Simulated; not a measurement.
# A T-MoS2 monolayer in a cell of 7 units: does it distort?

Aim: test whether a periodic distortion survives relaxation in a T-MoS2 monolayer in a cell of 7 units, and see what it does to the bands.

Calculated with an electronic-structure code; DFT, PBEsol, plane-wave PAW, default files, scalar-relativistic.

### 1. The starting structure

The cell holds 21 atoms: 14 S and 7 Mo. Its edges and angles: a = 8.390 Å, b = 8.390 Å, c = 18.057 Å, α = 90.0°, β = 90.0°, γ = 120.0°. It derives from MoS2. How the cell was made: rattled sheet; phase: T; cells: 7; start displacement (Å): 0.12. Regions: L1, 7 atoms (7 S); L2, 7 atoms (7 Mo); L3, 7 atoms (7 S). Vacuum lies along c.

### 2. Effective bands

The supercell folds the bands of 7 small cells together. Projecting each state on the small cell's wave vectors undoes that and gives the initial-state part of what angle-resolved photoemission maps, without matrix elements.

Contents of input.yaml:

```yaml
crystal:
  lattice:
    - [7.9275, 2.746166555, 0.0]
    - [-6.342, 5.49233311, 0.0]
    - [0.0, 0.0, 18.0574983333]
  atoms:
    - { symbol: S, position: [0.7580010155, 0.9475241414, 0.5937544198] }
    - { symbol: S, position: [0.9139014922, 0.3813864579, 0.5747736562] }
    - { symbol: S, position: [0.6206506094, 0.5120232637, 0.5777779979] }
    - { symbol: S, position: [0.042140011, 0.8104806451, 0.5912390419] }
    - { symbol: S, position: [0.4631389469, 0.0810483256, 0.5882673794] }
    - { symbol: S, position: [0.3452530199, 0.6762785812, 0.5955340769] }
    - { symbol: S, position: [0.1958800726, 0.2480780552, 0.5733696863] }
    - { symbol: Mo, position: [0.1397048295, 0.6602607141, 0.503589315] }
    - { symbol: Mo, position: [0.5332566426, 0.9001619451, 0.4996947069] }
    - { symbol: Mo, position: [0.9202150447, 0.1490061379, 0.4956852551] }
    - { symbol: Mo, position: [0.4071498525, 0.5305925071, 0.4984530549] }
    - { symbol: Mo, position: [0.2051513615, 0.023782146, 0.4958260582] }
    - { symbol: Mo, position: [0.8223993136, 0.7864638243, 0.5007029329] }
    - { symbol: Mo, position: [0.6489666812, 0.2780659454, 0.5003604419] }
    - { symbol: S, position: [0.1392911223, 0.4292862847, 0.4234805847] }
    - { symbol: S, position: [0.2961873567, 0.8668897398, 0.4093073179] }
    - { symbol: S, position: [0.8561303817, 0.5619224086, 0.4288954802] }
    - { symbol: S, position: [0.5838066195, 0.7238417993, 0.4056969798] }
    - { symbol: S, position: [-0.0012413645, -0.0055096679, 0.4036054493] }
    - { symbol: S, position: [0.7114601163, 0.1322246295, 0.4043042825] }
    - { symbol: S, position: [0.4296514448, 0.2970563458, 0.4225249321] }
kpoints:
  mp_grid: { grid: [6, 6, 1] }
scf:
  occupations: { method: fermi_dirac, width: 0.02 }
  n_extra_bands: 23
hamiltonian:
  xc: pbesol
  pseudopotentials: { kind: paw }
output:
  forces: true
  write_potential: true
  volumetric_format: []
  efg: { contact_densities: true }
  dos:
    projected:
      site_lists:
        layer_1: [6, 5, 4, 3, 2, 1, 0]
        layer_2: [13, 12, 11, 10, 9, 8, 7]
        layer_3: [20, 19, 18, 17, 16, 15, 14]
    de: 0.05
    e_range: [-30, 12]
    method: { smearing: { sigma: 0.15, scheme: gaussian } }
  eigenstates:
    kpoints:
      - [0.33333333, 0.33333333, 0.0]
      - [0.25, 0.3125, 0.0]
      - [0.16666667, 0.29166667, 0.0]
      - [0.08333333, 0.27083333, 0.0]
      - [0.0, 0.25, 0.0]
      - [-0.08333333, 0.22916667, 0.0]
      # [... 30 more points ...]
      - [0.375, 0.125, 0.0]
      - [0.35416667, 0.22916667, 0.0]
    e_range: [-4.0, 2.5]
    unfold: { supercell_matrix: [[3, 1, 0], [-1, 2, 0], [0, 0, 1]] }
```

Command:

```console
$ dft run input.yaml --threads 8 --pin off --max-ram 20480MiB --backend cpu --events-out ev --progress --plain --runs-dir out
```

Numbers of over 12 decimals in the logs are rounded to 6 here.

The log of the run:

```text
scf.n_extra_bands = 23 over 91 filled bands (N_el = 182.0): the run solves 114 bands
Mo: output.efg is read without spin–orbit coupling, which moves field gradients at and beside such atoms by some per cent and up to a factor of two; PAW files take it under magnetization.noncollinear and magnetization.spin_orbit
Engine: dft, aarch64-unknown-linux-gnu
Pseudopotentials: kind: paw
Pseudopotential: S, paw, valence charge 6, recommended cutoff 420 eV (normal), S.paw
Pseudopotential: Mo, paw, valence charge 14, recommended cutoff 420 eV (normal), Mo.paw
Functional definition: PBEsol
  exchange = pbesol_x
  correlation = pbesol_c
Crystal: 21 atoms, lattice volume = 1100.725 Å³
Basis set: ecut = 420 eV, 21439 PW (Γ), exchange–correlation on 120×120×250 points (8 copies of the dense FFT grid, shifted against one another)
Bands: 114, of which v1, the nominal top of the filled ones, is band 91 counted from 1 (90 counted from 0)
Symmetry: 1 space group operations
Space group: P1 (ITA 1), of the structure as read, at distance tolerance 1.0e-4 Å
k-points: 20 of 36 (time reversal used)
Non-local potential: S, projectors of the file, l = 0: 2, l = 1: 2, l = 2: 2
Non-local potential: Mo, projectors of the file, l = 0: 3, l = 1: 2, l = 2: 2, l = 3: 1
PAW form: soft (Blöchl's): semilocal exchange-correlation on the pseudo side does not see the compensation charge
PAW frozen core: S, regenerated for the run's functional, and the local potential with it (the file was generated under x = pbe(κ = 0.804, μ = 0.219515), c = pbe(β = 0.066725))
PAW frozen core: Mo, regenerated for the run's functional, and the local potential with it (the file was generated under x = pbe(κ = 0.804, μ = 0.219515), c = pbe(β = 0.066725))
PAW one-centre angular grid: S, 110 points (default); XC on 64 Gauss nodes
PAW one-centre angular grid: Mo, 590 points (default); XC on 64 Gauss nodes
Initial density: superposition of atomic densities (neutral atoms: chi_scale 0, normalization atom), corrected by the library's trained network
Initial wavefunctions: pseudopotential atomic-orbital guess
Functional: x = pbesol(κ = 0.804, μ = 0.123457), c = pbesol(β = 0.046)
SCF iter   1: F=—  HF=-46686.546358 eV  |F-HF|=—  |Δ(HF+E_count)|=         —  Δρ=6.21e-3  dr2=5.56e-1  ethr=1.77e-3  ⟨swp⟩=9.0  Hψ=11872  notcnv=0  defer=78
preconditioner: auto → Resta (q_TF=auto, 2.021 Å⁻¹)  ε∞=3.7  [insulator: Δε(μ)=0.336 eV  Ē_g=7.654 eV  σ=0.020 eV  W_gap=1.00  n_scr=160 (ndim 8)  ℏωp=12.6 eV  f_vac=0.631  D(μ)=0.00/eV (n_scr^D=0)  ε∞_Penn≈3.7  vacuum switching on, ρ_ref=4.2e-3 e/Å³]
SCF iter   2: F=—  HF=-46686.527805 eV  |F-HF|=—  |Δ(HF+E_count)|=   1.86e-2  Δρ=5.09e-3  dr2=6.42e-1  ethr=3.06e-4  ⟨swp⟩=3.6  Hψ=4304  notcnv=0  defer=324
SCF iter   3: F=—  HF=-46686.479654 eV  |F-HF|=—  |Δ(HF+E_count)|=   4.82e-2  Δρ=2.71e-3  dr2=1.24e-1  ethr=3.06e-4  ⟨swp⟩=2.2  Hψ=3014  notcnv=0  defer=324
SCF iter   4: F=—  HF=-46686.471006 eV  |F-HF|=—  |Δ(HF+E_count)|=   8.65e-3  Δρ=1.08e-3  dr2=1.81e-2  ethr=6.79e-5  ⟨swp⟩=2.2  Hψ=2703  notcnv=0  defer=324
SCF iter   5: F=—  HF=-46686.470139 eV  |F-HF|=—  |Δ(HF+E_count)|=   8.67e-4  Δρ=5.18e-4  dr2=5.43e-3  ethr=9.94e-6  ⟨swp⟩=2.8  Hψ=3205  notcnv=0  defer=324
SCF iter   6: F=—  HF=-46686.469925 eV  |F-HF|=—  |Δ(HF+E_count)|=   2.14e-4  Δρ=1.97e-4  dr2=2.90e-4  ethr=2.98e-6  ⟨swp⟩=2.0  Hψ=2902  notcnv=0  defer=324
SCF iter   7: F=—  HF=-46686.470001 eV  |F-HF|=—  |Δ(HF+E_count)|=   7.53e-5  Δρ=1.13e-4  dr2=2.58e-4  ethr=1.59e-7  ⟨swp⟩=3.2  Hψ=3964  notcnv=0  defer=324
SCF iter   8: F=—  HF=-46686.470000 eV  |F-HF|=—  |Δ(HF+E_count)|=   1.03e-6  Δρ=3.52e-5  dr2=3.25e-5  ethr=1.42e-7  ⟨swp⟩=2.0  Hψ=2722  notcnv=0  defer=324
SCF iter   9: F=—  HF=-46686.468725 eV  |F-HF|=—  |Δ(HF+E_count)|=   1.27e-3  Δρ=1.89e-5  dr2=3.75e-6  ethr=1.78e-8  ⟨swp⟩=1.9  Hψ=3233  notcnv=0  defer=324
SCF iter  10: F=—  HF=-46686.468727 eV  |F-HF|=—  |Δ(HF+E_count)|=   1.58e-6  Δρ=1.10e-5  dr2=1.67e-6  ethr=2.06e-9  ⟨swp⟩=2.1  Hψ=2988  notcnv=0  defer=324
SCF iter  11: F=—  HF=-46686.468728 eV  |F-HF|=—  |Δ(HF+E_count)|=   1.33e-6  Δρ=1.17e-5  dr2=4.95e-6  ethr=9.18e-10  ⟨swp⟩=3.5  Hψ=4005  notcnv=0  defer=324  recentre
SCF iter  12: F=—  HF=-46686.468728 eV  |F-HF|=—  |Δ(HF+E_count)|=   3.14e-7  Δρ=4.01e-6  dr2=4.31e-7  ethr=9.18e-10  ⟨swp⟩=2.2  Hψ=2941  notcnv=0  defer=324
SCF iter  13: F=-46686.468728 eV  HF=-46686.468728 eV  |F-HF|=1.36e-8  |Δ(HF+E_count)|=   2.51e-8  Δρ=1.61e-6  dr2=2.86e-8  ethr=5.49e-11  ⟨swp⟩=19.4  Hψ=21652  notcnv=0
SCF 1 converged in 13 iterations: F = -46686.468728 eV  dr2 = 2.86e-8
  greatest PAW one-centre occupation: 0.999 electrons in one spin orbital (limit 2), on the Mo atom at site 13 (counted from 0), in its partial waves of l = 0
NSCF: frozen V_eff on 38 k-points
SCF converged after 13 iterations
Free energy (F): -46686.468728 eV
Harris-Foulkes:  -46686.468728 eV  (|F-HF|=1.36e-8)
Internal energy: -46686.468683 eV  (E = F + TS)
E sigma→0 (E₀):  -46686.468705 eV
Entropy (-TS):   -0.000044 eV (-0.002 meV/atom)
Fermi energy:    -0.101866 eV
--- Per-component energies (eV) ---
  E_band       = -3036.464445
  E_kinetic    = 4595.363279
  E_local      = -98117.933331  (includes V_loc(G=0)·N_el)
  E_nonlocal   = 1412.187724
  E_hartree    = 46493.327932
  E_xc         = -2627.317263
  E_vxc        = -2828.529298  (∫ρ·V_xc dr)
  E_paw        = -30184.125318  (= ΣΔE_a)
  E_vpaw       = -1084.208775  (= ΣTr[D̂ρ^β])
  E_aug_tail   = 0.000282  (compensation charges beyond the density's cutoff)
  E_ewald      = 31739.695627
  E_core_change = 2.332386  (= ΣΔE_core)
  E_smearing   = -0.000044  (= −TS)
  E_closure    = 0.000000  (closes the sum)
  Σ components = -46686.468728   (vs F -46686.468728, Δ=0.00e0)
--- Forces (eV/Å), atoms counted from 1 ---
  atom   1  S     -0.00525927    -0.00042868    -0.00066771
  atom   2  S     -0.00105323     0.00102207    -0.00124379
  atom   3  S     -0.00461334    -0.00081216    -0.00244549
  atom   4  S     -0.00099920     0.00248457     0.00034418
  atom   5  S     -0.00116146    -0.00033308    -0.00121600
  atom   6  S      0.00084064     0.00012657    -0.00101699
  atom   7  S      0.00018071     0.00121327    -0.00059478
  atom   8  Mo    -0.00123974     0.00370932     0.00085494
  atom   9  Mo     0.00952401    -0.00751757    -0.00024764
  atom  10  Mo    -0.00051328     0.00411629     0.00077217
  atom  11  Mo     0.00269014    -0.00278812    -0.00020300
  atom  12  Mo    -0.00229065     0.00215904     0.00263541
  atom  13  Mo     0.00681883    -0.00167997    -0.00011665
  atom  14  Mo    -0.00174394    -0.00097994    -0.00301453
  atom  15  S     -0.00087025    -0.00297205     0.00076243
  atom  16  S      0.00108427    -0.00107033     0.00229255
  atom  17  S      0.00319106    -0.00039333     0.00157010
  atom  18  S     -0.00347061     0.00007413     0.00166135
  atom  19  S      0.00068044     0.00222084    -0.00050528
  atom  20  S     -0.00068297     0.00137417    -0.00081883
  atom  21  S     -0.00110237     0.00047021     0.00117626
  max |Σ_I F_I| component: 2.13e-5 eV/Å
--- PAW observables at the nuclei: V_zz in 10²¹ V/m², potentials from the cell's mean, atoms counted from 1 ---
  atom   1  S  V_zz =    -7.168196   η = 0.7000   by run symmetry: allowed
            electrostatic potential = -1624.901900 V   contact ρ = 19704.950282 e/Å³
  atom   2  S  V_zz =    +7.510575   η = 0.5917   by run symmetry: allowed
            electrostatic potential = -1625.181956 V   contact ρ = 19703.635446 e/Å³
  atom   3  S  V_zz =    -7.223137   η = 0.9047   by run symmetry: allowed
            electrostatic potential = -1625.269821 V   contact ρ = 19703.787131 e/Å³
  atom   4  S  V_zz =    -6.618436   η = 0.5151   by run symmetry: allowed
            electrostatic potential = -1624.947828 V   contact ρ = 19704.667372 e/Å³
  atom   5  S  V_zz =   -10.065855   η = 0.0415   by run symmetry: allowed
            electrostatic potential = -1624.742293 V   contact ρ = 19705.231723 e/Å³
  atom   6  S  V_zz =    +9.010395   η = 0.7967   by run symmetry: allowed
            electrostatic potential = -1624.807610 V   contact ρ = 19705.149876 e/Å³
  atom   7  S  V_zz =    +7.282208   η = 0.7825   by run symmetry: allowed
            electrostatic potential = -1625.340385 V   contact ρ = 19703.642964 e/Å³
  atom   8  Mo V_zz =    +7.903857   η = 0.8818   by run symmetry: allowed
            electrostatic potential = -6339.791775 V   contact ρ = 594308.144058 e/Å³
  atom   9  Mo V_zz =    -6.537784   η = 0.7258   by run symmetry: allowed
            electrostatic potential = -6339.607636 V   contact ρ = 594305.171638 e/Å³
  atom  10  Mo V_zz =    +6.403940   η = 0.9324   by run symmetry: allowed
            electrostatic potential = -6339.790075 V   contact ρ = 594307.676821 e/Å³
  atom  11  Mo V_zz =    +7.536137   η = 0.9501   by run symmetry: allowed
            electrostatic potential = -6339.682200 V   contact ρ = 594312.404542 e/Å³
  atom  12  Mo V_zz =   +11.539419   η = 0.5837   by run symmetry: allowed
            electrostatic potential = -6339.691088 V   contact ρ = 594307.102319 e/Å³
  atom  13  Mo V_zz =    +8.542539   η = 0.8476   by run symmetry: allowed
            electrostatic potential = -6339.696039 V   contact ρ = 594307.337738 e/Å³
  atom  14  Mo V_zz =    -6.604617   η = 0.7882   by run symmetry: allowed
            electrostatic potential = -6339.436952 V   contact ρ = 594314.667059 e/Å³
  atom  15  S  V_zz =    -5.516682   η = 0.9753   by run symmetry: allowed
            electrostatic potential = -1625.370372 V   contact ρ = 19703.305879 e/Å³
  atom  16  S  V_zz =    -7.242369   η = 0.9341   by run symmetry: allowed
            electrostatic potential = -1625.020944 V   contact ρ = 19704.454991 e/Å³
  atom  17  S  V_zz =    -5.092105   η = 0.9134   by run symmetry: allowed
            electrostatic potential = -1625.545578 V   contact ρ = 19703.048424 e/Å³
  atom  18  S  V_zz =    -9.223930   η = 0.2506   by run symmetry: allowed
            electrostatic potential = -1624.705159 V   contact ρ = 19705.394420 e/Å³
  atom  19  S  V_zz =    -6.429410   η = 0.2843   by run symmetry: allowed
            electrostatic potential = -1624.842568 V   contact ρ = 19704.868654 e/Å³
  atom  20  S  V_zz =    -8.224424   η = 0.9323   by run symmetry: allowed
            electrostatic potential = -1624.726777 V   contact ρ = 19705.269174 e/Å³
  atom  21  S  V_zz =    +6.418213   η = 0.9880   by run symmetry: allowed
            electrostatic potential = -1625.326253 V   contact ρ = 19703.433430 e/Å³
--- Band table (eV; the first three rows and the last of 20) ---
  k-point 0: bands = [... 87 lower, -0.6578, -0.5300, -0.4766, -0.2844, 0.0219, 0.5762, 0.7504, 0.9248, ... 19 higher]
  k-point 1: bands = [... 87 lower, -0.8270, -0.6452, -0.4216, -0.2816, 0.0724, 0.5394, 0.7888, 0.8934, ... 19 higher]
  k-point 2: bands = [... 87 lower, -0.8748, -0.7421, -0.4221, -0.2665, 0.1817, 0.4862, 0.7438, 0.9018, ... 19 higher]
  k-point 19: bands = [... 87 lower, -0.8818, -0.7964, -0.5647, -0.3927, 0.4952, 0.7159, 0.8076, 0.8910, ... 19 higher]
```

Wall time 4 min (8 threads of Arm Neoverse V1, shared host); peak memory 7.3 GiB.

This step gave:

- free energy: -46686.4687 eV
- Fermi energy: -0.1019 eV
- symmetry operations: 1
- gap on the k-mesh: 0.2643 eV
- zero of energy: valence-band maximum
- share of occupied states in no projected shell: 0.0106 of the occupied states in the window
- ionisation potential, upper face: 5.733 eV
- upper vacuum level less the lowest empty level (Kohn–Sham affinity): 5.468 eV
- ionisation potential, lower face: 5.733 eV

A(k,E), total over k along the path and E. Zero: valence-band maximum.

Ten even steps from '_' (0.07 eV⁻¹) to '@' (2.94 eV⁻¹), each cell a mean:
```
--====----::------::::..........::--::::::::....::==++**++--
::::::............______......::::::::::..::------::::::::::
................::::..______..::--::::..::::................
........::::......----::..::----............................
------::::--==------++**++++**==--::------------::::::------
==--::..::::::::--::::--====::::----::::::............::--==
........____....::::::......::::::....__________________....
____________________::--==--..______________________________
______________........::==::..______________________________
____....::::------==**%%@@%%==--::......____________________
__..........::--====++##%%@@@@++==--::....__....____________
::::::::::----==++++##%%****%%%%**++--::....______..____..::
........::::==****%%%%==::--**%%**++==::::..................
......::::--==--====++------====++****++----......::........
::::::::::--------==::::::::--==--==++##**++++**++====--::::
......__..----::----::........==--::----==**##%%##++--::::..
::::::::==--..::==++--::::....::==------======--====----::::
::::::++--::--==++----------==++++----==++==::::--====--::::
--====--::--++++==::::==++++==--++==++++--==--------==------
----======++++++====--------::::====::::----========++**++--
####++++**++==------========----::==::--====::..::--::--++##
****==##**::..::::::--==++==::::::::::::------------====++**
```
Columns: k along the path (Å⁻¹) from 0 to 3.13; rows upwards: E (eV) from -3.56 to 2.34.

Peaks of A(k,E) at the labelled points: for each region the eleven nearest the zero at most, each over 6 % of that point's highest, and the highest may be left out; weight and spread sum the levels within three half widths or 0.3 eV, so near peaks share levels. Peaks of the spectral function:

```
point  weight on  E (eV)  A (1/eV)  weight near the peak  rms spread of levels (eV)
    K      total    -1.7     0.681                 0.472                      0.203
    K      total   -1.46     0.919                 0.424                      0.164
    K      total   -1.26     0.585                 0.369                      0.166
    K      total   -0.66     0.766                 0.338                      0.146
    K      total   -0.36     0.289                  0.23                      0.244
    K      total    -0.1     0.398                  0.12                      0.127
    K      total    0.62     0.701                 0.476                      0.102
    K      total    0.86     1.705                 0.785                      0.154
    K      total    1.08      1.35                 0.831                      0.151
    K      total    1.22         1                 0.472                      0.095
    K      total     1.6      0.66                 0.166                      0.052
    Γ      total   -1.46     1.243                 0.505                      0.119
    Γ      total   -1.32     1.152                 0.466                      0.128
    Γ      total   -0.96     1.132                 0.232                      0.048
    Γ      total   -0.64      3.31                 1.114                      0.109
    Γ      total   -0.28     3.825                  1.67                      0.133
    Γ      total   -0.04     2.389                 1.286                      0.107
    Γ      total    0.26     2.218                 0.483                          0
    Γ      total       1     2.243                 0.987                      0.141
    Γ      total    1.16     1.568                 0.931                      0.133
    Γ      total     1.8     0.282                 0.168                      0.114
    Γ      total    2.08     0.719                 0.311                      0.165
    M      total    -2.5     1.279                 0.442                      0.117
    M      total    -1.8     2.933                  1.62                      0.129
    M      total   -1.68     3.151                 1.564                      0.124
    M      total   -0.98     0.448                 0.128                      0.103
    M      total   -0.56     0.526                 0.197                      0.125
    M      total   -0.32     0.439                 0.219                      0.159
    M      total    0.76     0.359                 0.242                      0.115
    M      total    1.14     1.216                 0.564                      0.148
    M      total     1.4     0.671                 0.474                      0.215
    M      total     1.7     0.629                 0.561                      0.223
    M      total    1.96     1.799                 0.567                      0.109
```

Edge weights, by row:

```
state (among the solved points)  E (eV)      k1      k2  k3  weight
                    valence top  -0.019  0.0357  0.8571   0    0.38
                    valence top  -0.019  0.8929  0.2857   0   0.282
                    valence top  -0.019  0.1786  0.4286   0    0.13
                    valence top  -0.019  0.3214       0   0   0.067
              conduction bottom   0.264       0       0   0   0.483
              conduction bottom   0.264  0.8571  0.4286   0    0.17
              conduction bottom   0.264  0.1429  0.5714   0    0.17
              conduction bottom   0.264  0.2857  0.1429   0   0.064
```

(Continued in part 2 of 2.)

[Logs are printed without paths, hosts, clocks, repeated set-up lines and the standing remarks that a program may print on its own settings, such as how far it seeks lower states.]

[Hosts, paths, dates, database ids (printed as entryN), source tags and the programs' standing remarks are cut or masked in the printed files.]

[Maps of the electrostatic potential energy from the program leave out the sawtooth potential of an applied field or a dipole correction, so their vacuum need not be flat; work functions include it.]
